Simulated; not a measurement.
**What CeAg (Pm-3m) distorts into**

Wanted: the energy along a soft mode of CeAg (Pm-3m) and the structure at the end.

Main program and level: unnamed code; DFT PBEsol, scalar-relativistic, plane waves, PAW.

In doubt: a part-filled 4f shell, where there is one, can sit in one of many states, so energies may not be the lowest and differences between runs may mislead; derivatives with an open 4f shell can jump between states, which bears on forces and vibrations.

## (1) The structure

It takes space group Pm-3m (No. 221, cubic). Conventional cell: a = 3.653 Å, b = 3.653 Å, c = 3.653 Å, α = 90.00°, β = 90.00°, γ = 90.00°. Nearest to Ce lie 8 Ag at 3.16 Å. Nearest to Ag lie 8 Ce at 3.16 Å. Farther neighbours are not listed.

Coordinates:

```cif
data_structure
_symmetry_space_group_name_H-M 'P 1'
_symmetry_Int_Tables_number 1
_cell_length_a 3.6534
_cell_length_b 3.6534
_cell_length_c 3.6534
_cell_angle_alpha 90.000
_cell_angle_beta 90.000
_cell_angle_gamma 90.000
_cell_volume 48.76
loop_
_atom_site_label
_atom_site_type_symbol
_atom_site_fract_x
_atom_site_fract_y
_atom_site_fract_z
_atom_site_occupancy
Ce1 Ce 0.50000 0.50000 0.50000 1
Ag2 Ag 0.00000 0.00000 0.00000 1
```

## (2) The dispersion

The cell comes from relaxations at this level that are not shown. Stability and thermal properties need the whole zone. Linear response on a 4×4×4 q mesh gives force constants as far as a supercell of that size would.

Contents of input.yaml:

```yaml
crystal:
  lattice:
    - [3.6533761017, 0.0, 0.0]
    - [0.0, 3.6533761017, 0.0]
    - [0.0, 0.0, 3.6533761017]
  atoms:
    - { symbol: Ce, position: [0.5, 0.5, 0.5], spin: 0.93 }
    - { symbol: Ag, position: [0.0, 0.0, 0.0] }
kpoints:
  mp_grid: { grid: [12, 12, 12] }
hamiltonian:
  xc: pbesol
scf:
  occupations: { method: gaussian, width: 0.15 }
output:
  eigenvalues: true
  populations: true
magnetization:
  spin_polarized: true
phonons:
  method: dfpt
  qmesh: [4, 4, 4]
  temperatures: { t_max: 1000, t_step: 50 }
  qpath:
    path:
      - [[0.0, 0.0, 0.0], [0.0, 0.5, 0.0], [0.5, 0.5, 0.0], [0.0, 0.0, 0.0], [0.5, 0.5, 0.5], [0.0, 0.5, 0.0]]
      - [[0.5, 0.5, 0.5], [0.5, 0.5, 0.0]]
    npoints: 10
```

Launch:

```sh
$ dft run input.yaml --threads 8 --pin off --max-ram 14336MiB --backend cpu --events-out ev --progress --plain --runs-dir out
```

Numbers of over 12 decimals in the logs are rounded to 6 here.

The program printed:

```text
Warning: where an SCF of this run starts from atoms to list the orders of its open shells, Ce (site 0, from 0) starts with 0.97 μB on its 4f shell, in the place of the 0.93 μB that the deck gives it: an open f shell starts with all that it can hold by Hund's first rule. To start from spheres of the given moment, type scf.initial_density.shell_occupations: []
Ce: projections on atomic orbitals take those of the free atom [Kr 4d10] 4f1 5s2 5p6 5d1 6s2, of charge +0.00 (hamiltonian.pseudopotentials.projection_atoms); the dataset's partial waves leave at most 1.4e-5 of an orbital's norm unspanned inside its sphere
band count auto-derived: 26 (N_el = 31.0; filled up to band 16; 20 by the electrons, moments and atoms)
Engine: dft, aarch64-unknown-linux-gnu
Pseudopotentials: kind: paw
Pseudopotential: Ce, paw, valence charge 12, recommended cutoff 420 eV (normal), Ce.paw
Pseudopotential: Ag, paw, valence charge 19, recommended cutoff 420 eV (normal), Ag.paw
Functional definition: PBEsol
  exchange = pbesol_x
  correlation = pbesol_c
Crystal: 2 atoms, lattice volume = 48.762 Å³
Basis set: ecut = 420 eV, 949 PW (Γ), exchange–correlation on 50×50×50 points (8 copies of the dense FFT grid, shifted against one another)
Bands: 26, of which v1, the nominal top of the filled ones, is band 16 counted from 1 (15 counted from 0)
Symmetry: 48 space group operations
Space group: Pm-3m (ITA 221), of the structure as read, at distance tolerance 3.7e-5 Å
Magnetic group: BNS 221.92 (UNI 1594), of the structure as read, at distance tolerance 3.7e-5 Å
k-points: 84 of 1728
Non-local potential: Ce, projectors of the file, l = 0: 3, l = 1: 2, l = 2: 2, l = 3: 3
Non-local potential: Ag, projectors of the file, l = 0: 3, l = 1: 2, l = 2: 2, l = 3: 1
PAW form: soft (Blöchl's): semilocal exchange-correlation on the pseudo side does not see the compensation charge
PAW frozen core: Ce, regenerated for the run's functional, and the local potential with it (the file was generated under x = pbe(κ = 0.804, μ = 0.219515), c = pbe(β = 0.066725))
PAW frozen core: Ag, regenerated for the run's functional, and the local potential with it (the file was generated under x = pbe(κ = 0.804, μ = 0.219515), c = pbe(β = 0.066725))
PAW one-centre angular grid: Ce, 590 points (default); XC on 64 Gauss nodes
PAW one-centre angular grid: Ag, 590 points (default); XC on 64 Gauss nodes
Initial density: superposition of atomic densities (chi_scale 0.1, normalization cell, long waves kept (reshape's long-wave potential 0.00 eV rms))
Starting moments: Σ|m| = 0.93 μB on 1 of 2 sites
Initial wavefunctions: pseudopotential atomic-orbital guess
Functional: x = pbesol(κ = 0.804, μ = 0.123457), c = pbesol(β = 0.046)
SCF 1 converged in 13 iterations: F = -14007.059772 eV  dr2 = 1.06e-8
  greatest PAW one-centre occupation: 1.001 electrons in one spin orbital (limit 2), on the Ag atom at site 1 (counted from 0), in its partial waves of l = 0
a single point of the input's cell can leave the moments in the input for a lower state (scf.lower_state_search): this run first made a single point of its cell. This run's own SCFs start from the density of the state that the single point found, with the moments in the input. The single point stayed on the moments in the input.
Initial density: read from a saved state, or passed on in memory by an earlier SCF of this step, an earlier step, the calling program or the single point that the run made first
Stability of the state it starts from, as read at its close in the collinear treatment: not read negative (Ritz values of 1 − χ₀K, real part plus size of imaginary part, from 0.57 to 0.63, by its mixing steps under the symmetry group of the SCF that read it); its run was given moments
Starting moments: Σ|m| = 0.93 μB on 1 of 2 sites; this step starts from the density that it was given
iter 1 solved again at ethr=5.33e-10 eV; its pass at ethr=3.10e-3 eV (dr2=1.65e-7 eV) is discarded
SCF iter   1: F=—  HF=-14007.059772 eV  |F-HF|=—  |Δ(HF+E_count)|=         —  Δρ=4.82e-7 (↑3.86e-7 ↓4.82e-7)  dr2=2.13e-10  dr2_m=2.77e-11  M=1.012 μB ∫|m|=1.016 μB  β_m=0.65  ethr=5.33e-10  ⟨swp⟩=5.2  Hψ=35795  notcnv=0
preconditioner: auto → Kerker (q_TF=auto, 2.530 Å⁻¹)  [metal: Δε(μ)=0.001 eV  Ē_g=9.146 eV  σ=0.150 eV  W_gap=0.01  n_scr=18 (ndim 8)  ℏωp=24.4 eV  f_vac=0.004  D(μ)=7.96/eV (n_scr^D=122)]
spin=Collinear: Kerker preconditioning applied to the charge; magnetization (m = ρ↑ − ρ↓) channel mixes plain (no charge-response kernel on spin).
SCF iter   2: F=—  HF=-14007.059772 eV  |F-HF|=—  |Δ(HF+E_count)|=   1.48e-7  Δρ=1.68e-7 (↑1.68e-7 ↓1.56e-7)  dr2=5.10e-11  dr2_m=1.85e-12  M=1.012 μB ∫|m|=1.016 μB  β_m=0.51  ethr=1.00e-12  ⟨swp⟩=2.7  Hψ=7519  notcnv=0
SCF iter   3: F=—  HF=-14007.059772 eV  |F-HF|=—  |Δ(HF+E_count)|=  1.09e-11  Δρ=1.38e-7 (↑1.38e-7 ↓9.14e-8)  dr2=2.20e-11  dr2_m=1.33e-12  M=1.012 μB ∫|m|=1.016 μB  β_m=0.75  ethr=1.00e-12  ⟨swp⟩=1.0  Hψ=4368  notcnv=0
SCF iter   4: F=—  HF=-14007.059772 eV  |F-HF|=—  |Δ(HF+E_count)|=  2.36e-11  Δρ=5.01e-8 (↑5.01e-8 ↓3.28e-8)  dr2=2.50e-12  dr2_m=1.61e-13  M=1.012 μB ∫|m|=1.016 μB  β_m=0.82  ethr=1.00e-12  ⟨swp⟩=1.1  Hψ=4394  notcnv=0
SCF iter   5: F=-14007.059772 eV  HF=-14007.059772 eV  |F-HF|=5.46e-12  |Δ(HF+E_count)|=  5.46e-12  Δρ=1.01e-7 (↑1.01e-7 ↓1.32e-8)  dr2=5.89e-12  dr2_m=9.60e-13  M=1.012 μB ∫|m|=1.016 μB  ethr=1.00e-12  ⟨swp⟩=4.4  Hψ=17186  notcnv=0
SCF 2 converged in 5 iterations: F = -14007.059772 eV  dr2 = 5.89e-12
iter 1 solved again at ethr=1.72e-9 eV; its pass at ethr=3.10e-3 eV (dr2=5.34e-7 eV) is discarded
SCF iter   1: F=—  HF=-14007.059772 eV  |F-HF|=—  |Δ(HF+E_count)|=         —  Δρ=3.42e-7 (↑3.42e-7 ↓8.69e-8)  dr2=8.99e-11  dr2_m=7.42e-12  M=1.012 μB ∫|m|=1.016 μB  β_m=0.30  ethr=1.72e-9  ⟨swp⟩=4.8  Hψ=33965  notcnv=0
spin=Collinear: Kerker preconditioning applied to the charge; magnetization (m = ρ↑ − ρ↓) channel mixes plain (no charge-response kernel on spin).
SCF iter   2: F=—  HF=-14007.059772 eV  |F-HF|=—  |Δ(HF+E_count)|=   1.57e-7  Δρ=7.63e-7 (↑7.63e-7 ↓8.00e-8)  dr2=3.28e-10  dr2_m=5.68e-11  M=1.012 μB ∫|m|=1.016 μB  β_m=0.30  ethr=1.00e-12  ⟨swp⟩=3.0  Hψ=8405  notcnv=0
SCF iter   3: F=—  HF=-14007.059772 eV  |F-HF|=—  |Δ(HF+E_count)|=  1.82e-11  Δρ=2.31e-7 (↑2.31e-7 ↓3.01e-8)  dr2=3.14e-11  dr2_m=4.89e-12  M=1.012 μB ∫|m|=1.016 μB  β_m=0.65  ethr=1.00e-12  ⟨swp⟩=1.0  Hψ=4368  notcnv=0
SCF iter   4: F=-14007.059772 eV  HF=-14007.059772 eV  |F-HF|=0.00e0  |Δ(HF+E_count)|=    0.00e0  Δρ=3.21e-8 (↑3.21e-8 ↓1.00e-8)  dr2=8.69e-13  dr2_m=6.21e-14  M=1.012 μB ∫|m|=1.016 μB  ethr=1.00e-12  ⟨swp⟩=2.2  Hψ=10407  notcnv=0
SCF 3 converged in 4 iterations: F = -14007.059772 eV  dr2 = 8.69e-13
phonons: the bands overlap, so this run is a metal and interpolates without the dipole-dipole term. If the crystal is really an insulator or semiconductor, its LO-TO splitting is missing
NSCF: frozen V_eff on 84 k-points
NSCF: frozen V_eff on 196 k-points
DFPT response loops at q = (0, 0, 0) (fractional): preconditioner auto → Kerker (q_TF=auto, 2.530 Å⁻¹) (partly filled bands, converged f_vac=0.004); β = 1.00, the filter's whole step (`scf.mixing.beta` (0.30) is not read by the response loops under this deck's `scf.mixing.preconditioner`; to damp them name `kerker` or `kerker_dos`, under which they read `scf.mixing.beta`, and type it under 1.00, their step now; both keys bind the ground state too); Broyden in place of MSR1
NSCF: frozen V_eff on 1176 k-points
DFPT response loops at q = (0, 0, 0.25) (fractional): mixed as the last ones told, above
NSCF: frozen V_eff on 686 k-points
DFPT response loops at q = (0, 0, -0.5) (fractional): mixed as the last ones told, above
NSCF: frozen V_eff on 2016 k-points
DFPT response loops at q = (0, 0.25, 0.25) (fractional): mixed as the last ones told, above
NSCF: frozen V_eff on 1176 k-points
DFPT response loops at q = (0, 0.25, -0.5) (fractional): mixed as the last ones told, above
NSCF: frozen V_eff on 686 k-points
DFPT response loops at q = (0, -0.5, -0.5) (fractional): mixed as the last ones told, above
NSCF: frozen V_eff on 1872 k-points
DFPT response loops at q = (0.25, 0.25, 0.25) (fractional): mixed as the last ones told, above
NSCF: frozen V_eff on 2016 k-points
DFPT response loops at q = (0.25, 0.25, -0.5) (fractional): mixed as the last ones told, above
NSCF: frozen V_eff on 1176 k-points
DFPT response loops at q = (0.25, -0.5, -0.5) (fractional): mixed as the last ones told, above
NSCF: frozen V_eff on 392 k-points
DFPT response loops at q = (-0.5, -0.5, -0.5) (fractional): mixed as the last ones told, above
SCF converged after 5 iterations
Magnetization: 1.0125 μB (16.0062 up, 14.9938 down)
Absolute magnetization: 1.0185 μB (∫|ρ↑−ρ↓|, with the PAW one-centre terms)
Spin contamination: 0.0092 ħ² per cell (⟨S²⟩ above its minimum at these occupations)
Per-site moments (μB) at R_I (Å): [(0.844463, 1.305116), (0.015633, 1.305116)]
Free energy (F): -14007.059772 eV
Harris-Foulkes:  -14007.059772 eV  (|F-HF|=5.46e-12)
Internal energy: -14006.970206 eV  (E = F + TS)
E sigma→0 (E₀):  -14007.014989 eV
Entropy (-TS):   -0.089566 eV (-44.783 meV/atom)
Fermi energy:    14.934098 eV
--- Per-component energies (eV) ---
  E_band       = -289.116262
  E_kinetic    = 896.533982
  E_local      = -3178.359939  (includes V_loc(G=0)·N_el)
  E_nonlocal   = 44.224956
  E_hartree    = 1403.063457
  E_xc         = -404.803957
  E_vxc        = -480.763946  (∫ρ·V_xc dr)
  E_paw        = -9223.782196  (= ΣΔE_a)
  E_vpaw       = -376.878513  (= ΣTr[D̂ρ^β])
  E_aug_tail   = 0.000282  (compensation charges beyond the density's cutoff)
  E_ewald      = -3544.395826
  E_core_change = 0.549035  (= ΣΔE_core)
  E_smearing   = -0.089566  (= −TS)
  E_closure    = -0.000000  (closes the sum)
  Σ components = -14007.059772   (vs F -14007.059772, Δ=0.00e0)
--- Band table (eV; the first three rows and the last of 168) ---
  k-point 0 ↑: bands = [... 12 lower, 10.1317, 10.1317, 15.0233, 15.0233, 15.1090, 15.1090, 15.1090, 15.1105, ... 6 higher]
  k-point 1 ↑: bands = [... 12 lower, 10.1291, 10.1354, 14.9863, 15.0090, 15.1162, 15.1162, 15.1197, 15.1199, ... 6 higher]
  k-point 2 ↑: bands = [... 12 lower, 10.1230, 10.1456, 14.8990, 14.9867, 15.1297, 15.1384, 15.1384, 15.1458, ... 6 higher]
  k-point 83 ↓: bands = [... 12 lower, 10.6113, 13.1370, 13.1370, 13.1370, 14.6502, 15.6657, 15.6657, 15.6657, ... 6 higher]
--- Phonons (Γ-DFPT): 2 representative perturbations + reference (Σ response iterations 6) ---
  ASR residual: 1.186e-4 → 0.000e0 eV/Å²; symmetrization residual: 1.232e-5 eV/Å²
  ASR residual per site (eV/Å²): 6.99e-5 1.19e-4
  Γ frequencies (cm⁻¹): 0.00 0.00 0.00 110.19 110.19 110.19
--- Phonons (arbitrary-q DFPT): 10 irreducible q on the 4×4×4 mesh ---
  q = [0.0000, 0.0000, 0.0000] (star 1, of the zone-centre solve; hermiticity 9.06e-6, symmetrization 1.02e-11): -0.00 -0.00 0.00 110.19 110.19 110.19
  q = [0.0000, 0.0000, 0.2500] (star 6, 4 solved perturbations in 1848 linear systems a pass and spin channel, the states on 588 of 1728 k-point pairs; hermiticity 7.78e-6, symmetrization 2.80e-12): 39.15 39.15 53.07 98.60 103.09 103.09
  q = [0.0000, 0.0000, -0.5000] (star 3, 4 solved perturbations in 1078 linear systems a pass and spin channel, the states on 343 of 1728 k-point pairs; hermiticity 2.05e-13, symmetrization 5.13e-13): 70.11 70.11 75.39 84.62 84.62 93.37
  q = [0.0000, 0.2500, 0.2500] (star 12, 4 solved perturbations in 3108 linear systems a pass and spin channel, the states on 1008 of 1728 k-point pairs; hermiticity 1.09e-5, symmetrization 2.12e-12): -29.32 52.07 65.19 88.38 96.58 112.16
  q = [0.0000, 0.2500, -0.5000] (star 12, 6 solved perturbations on 588 of 1728 k-point pairs; hermiticity 1.22e-5, symmetrization 1.78e-13): -33.37 33.50 67.63 84.31 105.62 112.47
  q = [0.0000, -0.5000, -0.5000] (star 3, 4 solved perturbations in 1078 linear systems a pass and spin channel, the states on 343 of 1728 k-point pairs; hermiticity 1.69e-5, symmetrization 1.90e-13): -51.10 -51.10 66.58 83.39 117.19 117.19
  q = [0.2500, 0.2500, 0.2500] (star 8, 2 solved perturbations on 936 of 1728 k-point pairs; hermiticity 8.23e-6, symmetrization 7.78e-12): 29.80 29.80 40.79 99.98 103.55 103.55
  q = [0.2500, 0.2500, -0.5000] (star 12, 4 solved perturbations in 3108 linear systems a pass and spin channel, the states on 1008 of 1728 k-point pairs; hermiticity 8.21e-6, symmetrization 2.99e-12): -25.21 34.30 66.85 82.44 103.20 110.86
  q = [0.2500, -0.5000, -0.5000] (star 6, 4 solved perturbations in 1848 linear systems a pass and spin channel, the states on 588 of 1728 k-point pairs; hermiticity 1.85e-5, symmetrization 3.42e-13): 14.55 14.55 61.06 82.22 109.27 109.27
  q = [-0.5000, -0.5000, -0.5000] (star 1, 2 solved perturbations on 196 of 1728 k-point pairs; hermiticity 1.48e-13, symmetrization 7.58e-12): 73.98 73.98 73.98 89.29 89.29 89.29
  sum rule: each row above includes the acoustic sum rule's correction from the zone centre's row sums; it moved no ω² by more than (0.55 cm⁻¹)²
  mesh force constants: q→R imaginary residual 4.91e-18; ASR residual 1.186e-4 → 0.000e0 eV/Å²; symmetrization residual 1.332e-15 eV/Å²
  interpolated dispersion: 62 rows × 6 modes
  density of states and harmonic sums: on the 20×20×20 q-mesh, interpolated from the force constants of a 4×4×4 supercell (no non-analytic term)
  largest difference from the sums on the solved wave vectors: F 1.32e-2 eV, S 1.94e-5 and C_V 6.20e-6 eV/K
  zero-point energy: 0.025217 eV/cell   skipped modes (ω ≤ 0): 207, of them read as no rigid motion or as one in doubt: 204 (7.748e-1 modes/cell left out, lowest -51.10 cm⁻¹)   left out of the sums: 1.29e-1 of the cell's modes: C_V's classical limit lies that fraction below 3 k_B per atom; for a crystal, a wire or a layer, F and S can be off by more, and a phonons.interpolated_qmesh denser along its periods is the remedy for the sampling
--- Löwdin populations: 2 sites ---
  site symbol       q [e]    m [muB]
     0     Ce     12.3417     1.0080
     1     Ag     18.5362    -0.0053
  spilling = 0.003937 (of n_electrons = 31.000000)
```

The job ended after 9.2 min (8 threads of Arm Neoverse V2, shared host; peak memory 5.6 GiB).

Numbers from this step:

- magnetization: 1.012 μB
- absolute magnetization: 1.018 μB
- site moments: 0.8445, 0.01563 μB
- volume per atom: 24.38 Å³
- gap on the k-mesh: 0 eV
- sum-rule residual before enforcement: 1.19e-4 eV/Å²
- lowest frequency on the path: -51.10 cm⁻¹
- point group: m-3m
- highest frequency on the path or at a solved wavevector: 117.2 cm⁻¹
- highest optical mode at the zone centre (no LO-TO term): 110.2 cm⁻¹
- lowest optical zone-centre mode: 110.2 cm⁻¹
- lowest mode on the q mesh (acoustic modes at Γ apart): -51.1 cm⁻¹

Frequencies (cm⁻¹) solved at each irreducible wavevector; negative means imaginary. Frequencies by wavevector, by row:

| q in reciprocal lattice units | star | mode 1 | mode 2 | mode 3 | mode 4 | mode 5 | mode 6 |
| --- | --- | --- | --- | --- | --- | --- | --- |
| 0 0 0 | 1 | 0 | 0 | 0 | 110.2 | 110.2 | 110.2 |
| 0 0 0.25 | 6 | 39.1 | 39.1 | 53.1 | 98.6 | 103.1 | 103.1 |
| 0 0 -0.5 | 3 | 70.1 | 70.1 | 75.4 | 84.6 | 84.6 | 93.4 |
| 0 0.25 0.25 | 12 | -29.3 | 52.1 | 65.2 | 88.4 | 96.6 | 112.2 |
| 0 0.25 -0.5 | 12 | -33.4 | 33.5 | 67.6 | 84.3 | 105.6 | 112.5 |
| 0 -0.5 -0.5 | 3 | -51.1 | -51.1 | 66.6 | 83.4 | 117.2 | 117.2 |
| 0.25 0.25 0.25 | 8 | 29.8 | 29.8 | 40.8 | 100 | 103.5 | 103.5 |
| 0.25 0.25 -0.5 | 12 | -25.2 | 34.3 | 66.8 | 82.4 | 103.2 | 110.9 |
| 0.25 -0.5 -0.5 | 6 | 14.6 | 14.6 | 61.1 | 82.2 | 109.3 | 109.3 |
| -0.5 -0.5 -0.5 | 1 | 74 | 74 | 74 | 89.3 | 89.3 | 89.3 |

Interpolated from a 4×4×4 q mesh. The phonon branches at the labelled points (cm⁻¹):

| point | branch 1 | branch 2 | branch 3 | branch 4 | branch 5 | branch 6 |
| --- | --- | --- | --- | --- | --- | --- |
| Γ | 0 | 0 | 0 | 110 | 110 | 110 |
| halfway | 39 | 39 | 53 | 99 | 103 | 103 |
| X | 70 | 70 | 75 | 85 | 85 | 93 |
| halfway | -33 | 34 | 68 | 84 | 106 | 112 |
| M | -51 | -51 | 67 | 83 | 117 | 117 |
| halfway | -29 | 52 | 65 | 88 | 97 | 112 |
| Γ | 0 | 0 | 0 | 110 | 110 | 110 |
| halfway | 30 | 30 | 41 | 100 | 104 | 104 |
| R | 74 | 74 | 74 | 89 | 89 | 89 |
| halfway | -25 | 34 | 67 | 82 | 103 | 111 |
| X | 70 | 70 | 75 | 85 | 85 | 93 |
| jump to R | 74 | 74 | 74 | 89 | 89 | 89 |
| halfway | 14 | 14 | 61 | 82 | 109 | 109 |
| M | -51 | -51 | 67 | 83 | 117 | 117 |

The phonon branches as a text plot (rows in cm⁻¹):

```
    114 |           ************                    **        ***
    107 |***      ***     *    *************      *** **    **
    100 |   **   * *       ****     *   *****    *** ** *  *
     93 |    **** *        **  *       *    *****      * **
     86 |      ************  **      **         *   *******  ****
     79 |       **                               ***    ** **
     72 |     ******          *      **      **** **   *****
     65 |    * * ** *******  *         *    **  *   ****    *  **
     58 |     *            **  *                 *      *    **
     51 |   *      *         *      *      *     *    *    *
     44 |    *             ** *         *   *     *  *
     37 |   *                  **        **        **  *    *
     30 |  *      *                     *         *
     23 | **                    ** *   * ***
     16 | *                          **               *      *
      9 |*                *      * **
      1 |                         *
     -6 |                        *
    -13 |          **           *                  *
    -20 |                     **
    -27 |                    *                      **
    -34 |            *     **
    -41 |           * *  **                                   *
    -48 |            *****                                     **
         Γ      X      M          Γ            R        X|R     M
```

Symmetry leaves 10 wavevectors to solve. The lowest mode among them, the acoustic zeros apart, lies at q = (0, -0.5, -0.5) and is imaginary, 51.1i cm⁻¹, so the energy falls along it.

(Continued in part 2 of 3.)

[Logs are printed without paths, hosts, clocks, repeated set-up lines and the standing remarks that a program may print on its own settings, such as how far it seeks lower states.]

[Hosts, paths, dates, database ids (printed as entryN), source tags and the programs' standing remarks are cut or masked in the printed files.]
